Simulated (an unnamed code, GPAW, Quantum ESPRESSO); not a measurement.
# The (110) face of bcc Na (4-atom slab): surface electronic structure, part 6 of 6

Wanted: the bands by layer, the work function or ionisation potential, and valence spectra of the (110) face of bcc Na (4-atom slab).

unnamed code, Quantum ESPRESSO 7.5 and GPAW 26.7.0; DFT, PBE, plane-wave PAW, default files, scalar-relativistic (the session's first sound run).

So far, work function, upper face (eV): step 3 (relaxation, PBE) 2.84; step 4 (layer-resolved bands, DOS and potential, PBE) 2.83; step 6 (Quantum ESPRESSO: planar potential) 2.83.

### 9. The same cell in GPAW

This step: DFT, PBE, PAW datasets of GPAW, plane waves, scalar-relativistic (GPAW 26.7.0).

GPAW, with its own PAW datasets and plane waves, is a further check on the main run's cell.

The input, run.py:

```python
import json
import numpy as np
from ase import Atoms
from ase.parallel import paropen
from gpaw import GPAW, PW, FermiDirac, Mixer, MixerDif, setup_paths

atoms = Atoms(['Na', 'Na', 'Na', 'Na'],
              cell=[[3.708321, -0.0, 0.0], [-4.944428, 3.496238, 0.0], [0.0, 0.0, 23.083494]],
              scaled_positions=[[1.0, 1.0, 0.689821], [1.0, 0.5, 0.565584], [1.0, 1.0, 0.434416], [1.0, 0.5, 0.310179]],
              pbc=(True, True, True))
params = dict(mode=PW(420),
              xc='PBE',
              kpts={'size': (18, 18, 1), 'gamma': True},
              occupations=FermiDirac(0.05),
              nbands=-10,
              maxiter=200,
              txt='gs.txt',
              mixer=Mixer(0.05, 8, 80))
atoms.calc = calc = GPAW(**params)
atoms.get_potential_energy()
ef = calc.get_fermi_level()
nk, ns = len(calc.get_ibz_k_points()), calc.get_number_of_spins()
out = dict(free=atoms.get_potential_energy(force_consistent=True), ef=ef, nel=calc.get_number_of_electrons(), cell=atoms.cell[:], frac=atoms.get_scaled_positions(wrap=False),
           eig=[[calc.get_eigenvalues(k, s) for k in range(nk)] for s in range(ns)], forces=atoms.get_forces(apply_constraint=False))
out['v'] = calc.get_electrostatic_potential().mean(axis=(0, 1))
out['site_potential'] = calc.get_atomic_electrostatic_potentials()
dos = calc.dos(shift_fermi_level=False)
e = ef + np.arange(-30, 12, 0.05)
out['e'], out['dos'] = e - ef, dos.raw_dos(e, width=0.15)
kpts = [[0.5, 0.0, 0.0], [0.458333, 0.0, 0.0], [0.416667, 0.0, 0.0], [0.375, 0.0, 0.0], ..., [0.025, 0.025, 0.0]]  # list cut here
bands = calc.fixed_density(kpts=kpts, symmetry='off', txt='bands.txt', convergence={'bands': -2})
out['band_e'] = [[bands.get_eigenvalues(k, s) for k in range(len(kpts))] for s in range(ns)]
bands.write('bands.gpw', mode='all')
with paropen('out.json', 'w') as f:
    json.dump(out, f, default=lambda a: a.tolist())
```

Run with:

```sh
> OMP_NUM_THREADS=1 mpirun -n 8 gpaw python run.py > run.log
```

Numbers of over 12 decimals in the logs are rounded to 6 here.

What it wrote:

```text
__  _  _
 | _ |_)|_||  |
 |__||  | ||/\| - 26.7.0

units:  Angstrom and eV
cores:  8
OpenMP: True

Versions:

Paths:

Git-hashes:

OMP_NUM_THREADS: 1

Environment variables:
  GPAW_CPUPY:          False
  GPAW_DEBUG:          False
  GPAW_MPI_BACKEND:    cgpaw
  GPAW_MPI_OPTIONS:    None
  GPAW_NO_C_EXTENSION: False
  GPAW_NO_GPU_MPI:     False
  GPAW_TRACE:          False
  GPAW_USE_GPUS:       False

Input parameters:
  mode=PW(ecut=420.0),
  kpts=MonkhorstPack(size=(18, 18, 1), gamma=True),
  maxiter=200,
  mixer=Pulay(name='pulay', nmaxold=8, beta=0.05, weight=80, sigma=0.015, g_ss=None),
  nbands=-10,
  occupations=Occupations(name='fermi-dirac', width=0.05, fixmagmom=False),
  xc=XC(name='PBE')

Diagonalizing LCAO Hamiltonian
Converting LCAO to pw mode

         Na

             Na

         Na

             Na

Atoms  # Å, Bohr magnetons
|   | symbol |         x |        y |         z |    initial magnetic moments |
|---|--------|-----------|----------|-----------|-----------------------------|
| 0 |     Na | -1.236107 | 3.496238 | 15.923479 | ( 0.0000,  0.0000,  0.0000) |
| 1 |     Na |  1.236107 | 1.748119 | 13.055655 | ( 0.0000,  0.0000,  0.0000) |
| 2 |     Na | -1.236107 | 3.496238 | 10.027839 | ( 0.0000,  0.0000,  0.0000) |
| 3 |     Na |  1.236107 | 1.748119 |  7.160015 | ( 0.0000,  0.0000,  0.0000) |

Unit cell  # Å
| periodic |         x |         y |         z |   lengths |     angles |
|----------|-----------|-----------|-----------|-----------|------------|
|      yes |  3.708321 | -0.000000 |  0.000000 |  3.708321 |  90.000000 |
|      yes | -4.944428 |  3.496238 |  0.000000 |  6.055663 |  90.000000 |
|      yes |  0.000000 |  0.000000 | 23.083494 | 23.083494 | 144.735615 |

Number of symmetries: 2
Symmetry operations  # r_c * U_cc + t_c -> r_c
|   | kind |            matrix            |
|---|------|------------------------------|
| 0 |  E   |  1, 0, 0,  0, 1, 0,  0, 0, 1 |
| 1 |  C2  | -1, 0, 0,  0,-1, 0,  0, 0, 1 |

BZ-sampling:
  Number of BZ points: 324
  Number of IBZ points: 164

  Monkhorst-Pack size: [18, 18, 1]
  Monkhorst-Pack shift: [0.027778, 0.027778, 0.0]

K-points  # in reciprocal-cell coordinates
|     |                                coordinates |     weight |
|-----|--------------------------------------------|------------|
|   0 | ( -0.00000000,  -0.00000000,   0.00000000) | 0.00308642 |
|   1 | ( -0.00000000,   0.05555556,   0.00000000) | 0.00617284 |
|   2 | ( -0.00000000,   0.11111111,   0.00000000) | 0.00617284 |
|   3 | ( -0.00000000,   0.16666667,   0.00000000) | 0.00617284 |
|   4 | ( -0.00000000,   0.22222222,   0.00000000) | 0.00617284 |
|   5 | ( -0.00000000,   0.27777778,   0.00000000) | 0.00617284 |
|   6 | ( -0.00000000,   0.33333333,   0.00000000) | 0.00617284 |
|   7 | ( -0.00000000,   0.38888889,   0.00000000) | 0.00617284 |
|   8 | ( -0.00000000,   0.44444444,   0.00000000) | 0.00617284 |
|   9 | ( -0.00000000,   0.50000000,   0.00000000) | 0.00308642 |
| ... |                                            |            |
| 163 | (  0.50000000,   0.50000000,   0.00000000) | 0.00308642 |

Plane wave coefficients: 5889
Cutoff: 420.0 eV

Spin-components: 1 (collinear spins)
Bands:           24
Projectors:      20
Spin-degeneracy: 2
Datatype:        complex128

  Storage: CPU
  Wave functions: 370_865_664 bytes (46_358_208 per core)
  Projectors: 278_149_248 bytes (34_768_656 per core)

Parallelization:
  kpt:    8
  domain: 1
  band:   1

Density:
  Valence electrons: 28.0
  Components: 1
  Grid points: [ 18  30 112]
  Charge: 0.0  # |e|

Potential:
  Grid points: [ 18  30 112]

species:
  Na:
    name:    Sodium
    Z:       11.0
    valence: 7
    core:    4
    charge:  0.0  # [|e|]
    file:    Na.PBE.gz
    compensation charges:
      type: gauss
      rc: 0.37  # [Å]
      lmax: 2
    cutoffs:
      filter: 2.17  # [Å]
      core: 2.59  # [Å]
    projectors
    | kind |    occ | energy [eV] | rcut [Å] |
    |------|--------|-------------|----------|
    |   3s |  1.000 |      -2.744 |    1.201 |
    |   2p |  6.000 |     -28.672 |    1.217 |
    |   3p |  0.000 |      -0.743 |    1.217 |
    |    s |        |      24.468 |    1.201 |
    |    d |        |       0.000 |    1.238 |

    Using partial waves for Na as LCAO basis

Reference energy: -17674.441991  # eV

eigensolver:
  PPCG
  Converge bands: occupied
  niter=2

density mixing:
  Pulay-Mixer
  Linear mixing parameters: 0.05
  Old densities: 8
  Fourier metric: weight=80, sigma=0.015

occupation numbers:
  Fermi-Dirac:
    width: 0.0500  # eV

poisson solver:
  ecut: 3360.0  # eV

xc functional:
  name: PBE with 2 nearest neighbor stencil

convergence criteria:
- Maximum [total energy] change in last 3 cyles: 0.0005 eV / valence electron
- Maximum integral of absolute [dens]ity change: 0.0001 electrons / valence electron
- Maximum integral of absolute [eigenst]ate change: 4e-08 eV^2 / valence electron
maximum number of iterations: 200

SCF iterations
|iter     |      energy | eigst |  dens |
|---------|-------------|-------|-------|
|iter:   1|   -5.007815 | -0.56 |       |
|iter:   2|   -4.983546 | -2.21 | -1.51 |
|iter:   3|   -4.963473 | -3.34 | -1.58 |
|iter:   4|   -4.949480 | -3.22 | -1.69 |
|iter:   5|   -4.949421 | -3.65 | -1.94 |
|iter:   6|   -4.949775c| -3.55 | -2.10 |
|iter:   7|   -4.949753c| -4.44 | -2.73 |
|iter:   8|   -4.949256c| -4.56 | -2.94 |
|iter:   9|   -4.949263c| -5.45 | -3.57 |
|iter:  10|   -4.949261c| -6.27 | -3.75 |
|iter:  11|   -4.949261c| -6.93 | -4.38c|
|iter:  12|   -4.949261c| -8.22c| -4.56c|

Converged in 12 steps
Energy contributions relative to reference atoms: (reference = -17674.441991)

Energy contributions:
  Kinetic:           4.181025
  Coulomb:          -3.810775
  Zero:             -0.128706
  External:          0.000000
  Xc:               -5.182575
  Entropy:          -0.016460
  Spinorbit:         0.000000
  ----------------------------
  Free energy:      -4.957491
  Extrapolated:     -4.949261

dipole moment: (-4.634276, -6.553876, -0.000092)  # |e|*Ang

Fermi level: -1.208
Eigenvalues  # (at kpt = [-0.000, -0.000, 0.000])
| band index |      eig [eV] | occ [0-2] |
|------------|---------------|-----------|
|          0 |       -26.406 |     2.000 |
|        ... |               |           |
|          8 |       -26.176 |     2.000 |
|          9 |       -26.174 |     2.000 |
|         10 |       -26.170 |     2.000 |
|         11 |       -26.170 |     2.000 |
|         12 |        -4.250 |     2.000 |
|         13 |        -3.718 |     2.000 |
|         14 |        -2.724 |     2.000 |
|         15 |        -1.525 |     1.997 |
|         16 |        -0.421 |     0.000 |
|         17 |         0.944 |     0.000 |
|         18 |         1.303 |     0.000 |
|         19 |         2.626 |     0.000 |
|         20 |         2.755 |     0.000 |
|         21 |         4.960 |     0.000 |
|         22 |         5.015 |     0.000 |
|         23 |         7.656 |     0.000 |

No gap
No difference between direct/indirect transitions

Forces  # eV/Ang
|       x |       y |        z |
|---------|---------|----------|
| 0.00000 | 0.00000 |  0.00351 |  # Na   0
| 0.00000 | 0.00000 | -0.04333 |  # Na   1
| 0.00000 | 0.00000 |  0.04333 |  # Na   2
| 0.00000 | 0.00000 | -0.00351 |  # Na   3

```

Numbers from this step:

```yaml
free_energy: -4.957 eV
fermi_energy: -1.208 eV
work_function_upper_face: 2.833 eV
work_function_lower_face: 2.833 eV
dos_at_the_fermi_level: 2.002 states/eV/cell
```

A(k,E), total over k along the path and E. Zero: Fermi level.

Ten even steps from '_' (0.0 eV⁻¹) to '@' (5.0 eV⁻¹), each cell a mean:
```
==##::++..::++--++::----**--++++------==::==..========::==++
==++@@==::__::--::__--++__==--______--::++::__..----....++::
==##**......______....--##::--::----::----..::________::::++
##====::::::::__::::..::__==......__::++::....--__..--__--..
::__::........--....::==**++--____::..++==..::__::::__::::**
______::..::..____::....%%--__----..::--::::..::____::__::++
______--::__::----__::::..----____::--__::......----......::
______..::--______....--__..--==----..__..::::________::--..
________::..--::--..--..____..----..______--..--::::--..::__
________::::__..__::--____________________..--__....__==____
__________::--..::==..______________________----..::--::____
__________..--::--::__________________________--::----______
____________..--..______________________________--::________
____________________________________________________________
____________________________________________________________
____________________________________________________________
____________________________________________________________
____________________________________________________________
____________________________________________________________
____________________________________________________________
____________________________________________________________
____________________________________________________________
```
Columns: k along the path (Å⁻¹) from 0 to 5.53 (not evenly spaced); rows upwards: E (eV) from -7.7 to 2.76.

Peaks of A(k,E) at the labelled points: for each region the eleven nearest the zero at most, each over 6 % of that point's highest, and the highest may be left out; weight and spread sum the levels within three half widths or 0.3 eV, so near peaks share levels. Peaks of the spectral function, the first 40 of 72 rows:

| point | weight on | E (eV) | A (1/eV) | weight near the peak | rms spread of levels (eV) |
| --- | --- | --- | --- | --- | --- |
| (½,0) | total | 0.84 | 6.398 | 1 | 0 |
| (½,0) | total | 1.3 | 12.24 | 2 | 0.009 |
| (½,0) | total | 1.82 | 6.569 | 1 | 0 |
| (½,0) | total | 2.24 | 6.512 | 1 | 0 |
| (½,0) | total | 2.76 | 6.513 | 1 | 0 |
| (½,0) | top | 0.84 | 0.989 | 0.152 | 0 |
| (½,0) | top | 1.3 | 2.933 | 0.47 | 0.009 |
| (½,0) | top | 1.82 | 2.091 | 0.32 | 0 |
| (½,0) | top | 2.24 | 2.02 | 0.311 | 0 |
| (½,0) | top | 2.76 | 2.059 | 0.317 | 0 |
| (½,0) | middle | 0.84 | 2.188 | 0.346 | 0 |
| (½,0) | middle | 1.28 | 2.607 | 0.412 | 0.006 |
| (½,0) | middle | 1.82 | 0.323 | 0.041 | 0 |
| (½,0) | middle | 2.24 | 2.125 | 0.332 | 0 |
| (½,0) | middle | 2.76 | 2.04 | 0.316 | 0 |
| Γ | total | -3.04 | 6.423 | 1 | 0 |
| Γ | total | -2.52 | 6.235 | 1 | 0 |
| Γ | total | -1.52 | 6.377 | 1 | 0 |
| Γ | total | -0.32 | 6.387 | 1 | 0 |
| Γ | total | 0.78 | 6.292 | 1 | 0 |
| Γ | total | 2.16 | 6.345 | 1 | 0 |
| Γ | total | 2.52 | 6.302 | 1 | 0 |
| Γ | top | -3.04 | 0.973 | 0.15 | 0 |
| Γ | top | -2.52 | 2.038 | 0.329 | 0 |
| Γ | top | -1.52 | 2.02 | 0.317 | 0 |
| Γ | top | -0.32 | 1.925 | 0.301 | 0 |
| Γ | top | 0.78 | 2.043 | 0.325 | 0 |
| Γ | top | 2.16 | 1.883 | 0.301 | 0 |
| Γ | top | 2.52 | 0.714 | 0.109 | 0 |
| Γ | middle | -3.04 | 2.264 | 0.355 | 0 |
| Γ | middle | -2.52 | 0.276 | 0.041 | 0 |
| Γ | middle | -1.52 | 2.037 | 0.321 | 0 |
| Γ | middle | -0.32 | 0.652 | 0.102 | 0 |
| Γ | middle | 0.78 | 1.004 | 0.16 | 0 |
| Γ | middle | 2.16 | 0.715 | 0.114 | 0 |
| Γ | middle | 2.52 | 0.212 | 0.032 | 0 |
| (0,½) | total | 0.04 | 12.78 | 2 | 0 |
| (0,½) | total | 0.52 | 12.63 | 2 | 0 |
| (0,½) | total | 1.58 | 12.79 | 2 | 0 |
| (0,½) | total | 2.74 | 12.63 | 2 | 0 |

The planar mean, electrostatic potential oscillates, so the rows of the table below give means over windows of 1 Å about each position, cut where the curve ends. Its maxima inside the range that stand out by 2 % of the span (Å: eV): 8.6: 1.71, 11.5: 1.93, 14.5: 1.71. Its minima: 7.1: -3.33, 10.0: -3.24, 13.1: -3.24, 16.0: -3.33.

From the Fermi level. The planar mean, electrostatic potential by z; means over each step:

| z (Å) | planar mean, electrostatic potential (eV) |
| --- | --- |
| 0 | 2.83 |
| 1 | 2.83 |
| 2 | 2.83 |
| 3 | 2.82 |
| 4 | 2.77 |
| 5 | 2.49 |
| 6 | 1.15 |
| 7 | -2.36 |
| 8 | 0.405 |
| 9 | 0.945 |
| 10 | -2.35 |
| 11 | 0.898 |
| 12 | 1.13 |
| 13 | -2.33 |
| 14 | 0.718 |
| 15 | 0.687 |
| 16 | -2.44 |
| 17 | 0.924 |
| 18 | 2.44 |
| 19 | 2.76 |
| 20 | 2.82 |
| 21 | 2.83 |
| 22 | 2.83 |

The DOS by E, zero at the Fermi level; read off at these points:

| E (eV) | DOS (states/eV/cell) |
| --- | --- |
| -3.500 | 0 |
| -3.250 | 0.02 |
| -3.000 | 0.345 |
| -2.750 | 0.538 |
| -2.500 | 0.829 |
| -2.250 | 1.05 |
| -2.000 | 1.03 |
| -1.750 | 1.14 |
| -1.500 | 1.27 |
| -1.300 | 1.76 |
| -1.250 | 1.75 |
| -1.000 | 1.44 |
| -0.800 | 1.84 |
| -0.750 | 1.76 |
| -0.500 | 1.44 |
| -0.250 | 2.27 |
| 0.000 | 2.00 |
| 0.250 | 2.39 |
| 0.500 | 2.22 |
| 0.750 | 2.51 |
| 1.000 | 2.88 |
| 1.250 | 2.78 |
| 1.500 | 2.36 |
| 1.750 | 2.66 |
| 2.000 | 3.06 |
| 2.250 | 3.17 |
| 2.500 | 3.94 |
| 2.600 | 3.94 |
| 2.750 | 3.84 |
| 3.000 | 3.88 |
| 3.250 | 3.53 |
| 3.500 | 3.92 |

Levels are drawn here with a half width of 0.05 eV, so heights of A(k,E) don't compare between steps with other widths.

### 10. Cross-check between programs

Each program ran the same cell and functional with its own potentials and basis. Levels are from each run's zero of energy.

| quantity | unnamed code | QE | GPAW |
| --- | --- | --- | --- |
| work function, upper face (eV) | 2.83 | 2.83 | 2.83 |
| level at (½,0) (eV) | 0.83 | 0.83 | 0.83 |
| level at (½,0) (eV) | 1.28 | 1.28 | 1.28 |
| level at (½,0) (eV) | 1.30 | 1.30 | 1.30 |
| level at (½,0) (eV) | 1.82 | 1.82 | 1.82 |
| level at Γ (eV) | -1.52 | -1.52 | -1.52 |
| level at Γ (eV) | -0.32 | -0.32 | -0.32 |
| level at Γ (eV) | 0.79 | 0.79 | 0.79 |
| level at Γ (eV) | 2.15 | 2.16 | 2.15 |
| level at (0,½) (eV) | 0.04 | 0.04 | 0.04 |
| level at (0,½) (eV) | 0.53 | 0.53 | 0.53 |
| level at (0,½) (eV) | 1.58 | 1.58 | 1.58 |
| level at (0,½) (eV) | 2.73 | 2.74 | 2.73 |

### 11. Results

```
work function : 2.83 eV
```

What this shows: The Fermi level of the (110) face of bcc Na (4-atom slab) lies 2.83 eV below the vacuum. At 21.2 eV the valence spectrum has its highest listed peaks within 10.8 eV at 0.3 eV (Na 3s) and 0.8 eV (Na 3s). At 1486.7 eV the valence spectrum has its highest listed peaks within 13 eV at 0.3 eV (Na 3s) and 0.8 eV (Na 3s), and the deeper Na 2p line at 25.1 eV is higher still (without the spin–orbit splitting that a measurement shows). The shell named is the one with most of the intensity, cross sections included, not always the one with most states there. In the main run, from 1486.7 eV towards hard X-rays the Na 3s share grows by 20 points, as its cross section falls more slowly with photon energy than those of the shells it gains on. The plane-wave programs agree on the work function, upper face to 0.01 eV. Over the 12 levels in this table, those of QE differ from the unnamed code's by 0.001 eV on average and 0.005 eV at most, matching each to the nearest level within 0.3 eV. Over the 12 levels in this table, those of GPAW differ from the unnamed code's by 0.000 eV on average and 0.001 eV at most, matching each to the nearest level within 0.3 eV. Small or evenly spaced maxima in the DOS and spectra can be ripples of the k-mesh or the slab's few quantum-well levels. The slab's own atoms span 8.8 Å, so bulk bands appear as a few quantum-well levels, and states of the two faces can mix.

[Logs are printed without paths, hosts, clocks, repeated set-up lines and the standing remarks that a program may print on its own settings, such as how far it seeks lower states.]

[Hosts, paths, dates, database ids (printed as entryN), source tags and the programs' standing remarks are cut or masked in the printed files.]

[Maps of the electrostatic potential energy from the unnamed code leave out the sawtooth potential of an applied field or a dipole correction, so their vacuum need not be flat; work functions include it.]
